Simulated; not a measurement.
# BaPbO3, mode at q = (-0.5, -0.5, -0.5) of 163.4i cm⁻¹, pattern of space group no. 167: energy from the parent against largest atomic shift, fitted and tested on a withheld row

System: BaPbO3, mode at q = (-0.5, -0.5, -0.5) of 163.4i cm⁻¹, pattern of space group no. 167, 2 Ba, 2 Pb and 6 O in the cell. Cell as run: a = 6.054, b = 6.054, c = 6.054 Å, angles 90.0, 60.0, 60.0°, 10 atoms. From the study “BaPbO3 (Pm-3m): following an unstable mode”.

Method: DFT PBEsol, scalar-relativistic, plane waves, PAW; PAW set soft_1. Settings shared by all rows: cutoff 420 eV. Of the 4 patterns followed to their end from this parent, this one ends 0.888 meV/atom above the lowest, Imma. Another end point lies within 1 meV/atom; how such a difference moves with mesh and cutoff was not tested. Each path keeps the symmetry of its pattern, so a lower phase may lie along a pattern not tried. Spin-orbit coupling is left out, which can matter for the heavy elements here. A phonon run warned that its eigensolver left some bands unconverged in a pass.

Results; the value marked ? is withheld:

```csv
largest atomic shift (Å),energy from the parent (meV/atom)
0,0.00
0.04,-0.70
0.08,-2.75
0.14,?
0.22,-17.21
0.32,-27.05
0.45,-23.04
0.6,36.89
```

Choose a law, fit it, and give the withheld energy from the parent (largest atomic shift = 0.14 Å).

**Law.** Measured from the parent, where it is zero, the energy is expanded in even powers of the amplitude, as for a mode whose two signs are alike. In symbols, E = c2 u² + c4 u⁴ + c6 u⁶, with energy from the parent in meV/atom.

**Fit.** Least squares on 6 rows gives c2 = -432.948, c4 = 1692.88 and c6 = -571.204.

```csv
largest atomic shift (Å),computed,fit,computed − fit
0.04,-0.70,-0.688,-0.012
0.08,-2.75,-2.702,-0.048
0.22,-17.21,-17.054,-0.156
0.32,-27.05,-27.196,0.146
0.45,-23.04,-22.996,-0.044
0.6,36.89,36.886,0.004
```

The quadratic term is negative, so the parent is unstable along this mode; the fit's minimum lies at u = 0.371 Å, 29 meV/atom down.

**Prediction.** At largest atomic shift = 0.14 Å the law predicts -7.840 meV/atom. The computed value is -7.98 meV/atom, 0.140 below the prediction (1.8 % of it). The row lies between fitted rows, so this is an interpolation. The miss is 1.5 times the rms residual of the fit, 0.091.

Measured cost of this study's runs, whether or not they are used above (PBEsol, BaPbO3, cutoff 420 eV), all on 4 threads of Arm Neoverse V2, shared host:

| run | atoms | k-mesh | q-mesh | runs | wall time |
| --- | --- | --- | --- | --- | --- |
| SCF | 5 | 4×4×4 | – | 1 | 1.3 s |
| cell relaxation | 5 | 8×8×8 | – | 2 | 5.3 to 11 s each |
| DFPT phonons | 5 | 8×8×8 | – | 1 | 32 s |
| DFPT phonons | 5 | 8×8×8 | 4×4×4 | 3 | 11 min each |
| SCF | 5 | 8×8×8 | – | 2 | 1.5 s each |
| SCF | 10 | 8×8×8 | – | 16 | 4.2 to 9.4 s each |
| cell relaxation | 10 | 8×8×8 | – | 2 | 18 to 57 s each |
| DFPT phonons | 10 | 8×8×8 | – | 1 | 11 min |

[Logs are printed without paths, hosts, clocks, repeated set-up lines and the standing remarks that a program may print on its own settings, such as how far it seeks lower states.]

[Hosts, paths, dates, database ids (printed as entryN), source tags and the programs' standing remarks are cut or masked in the printed files.]
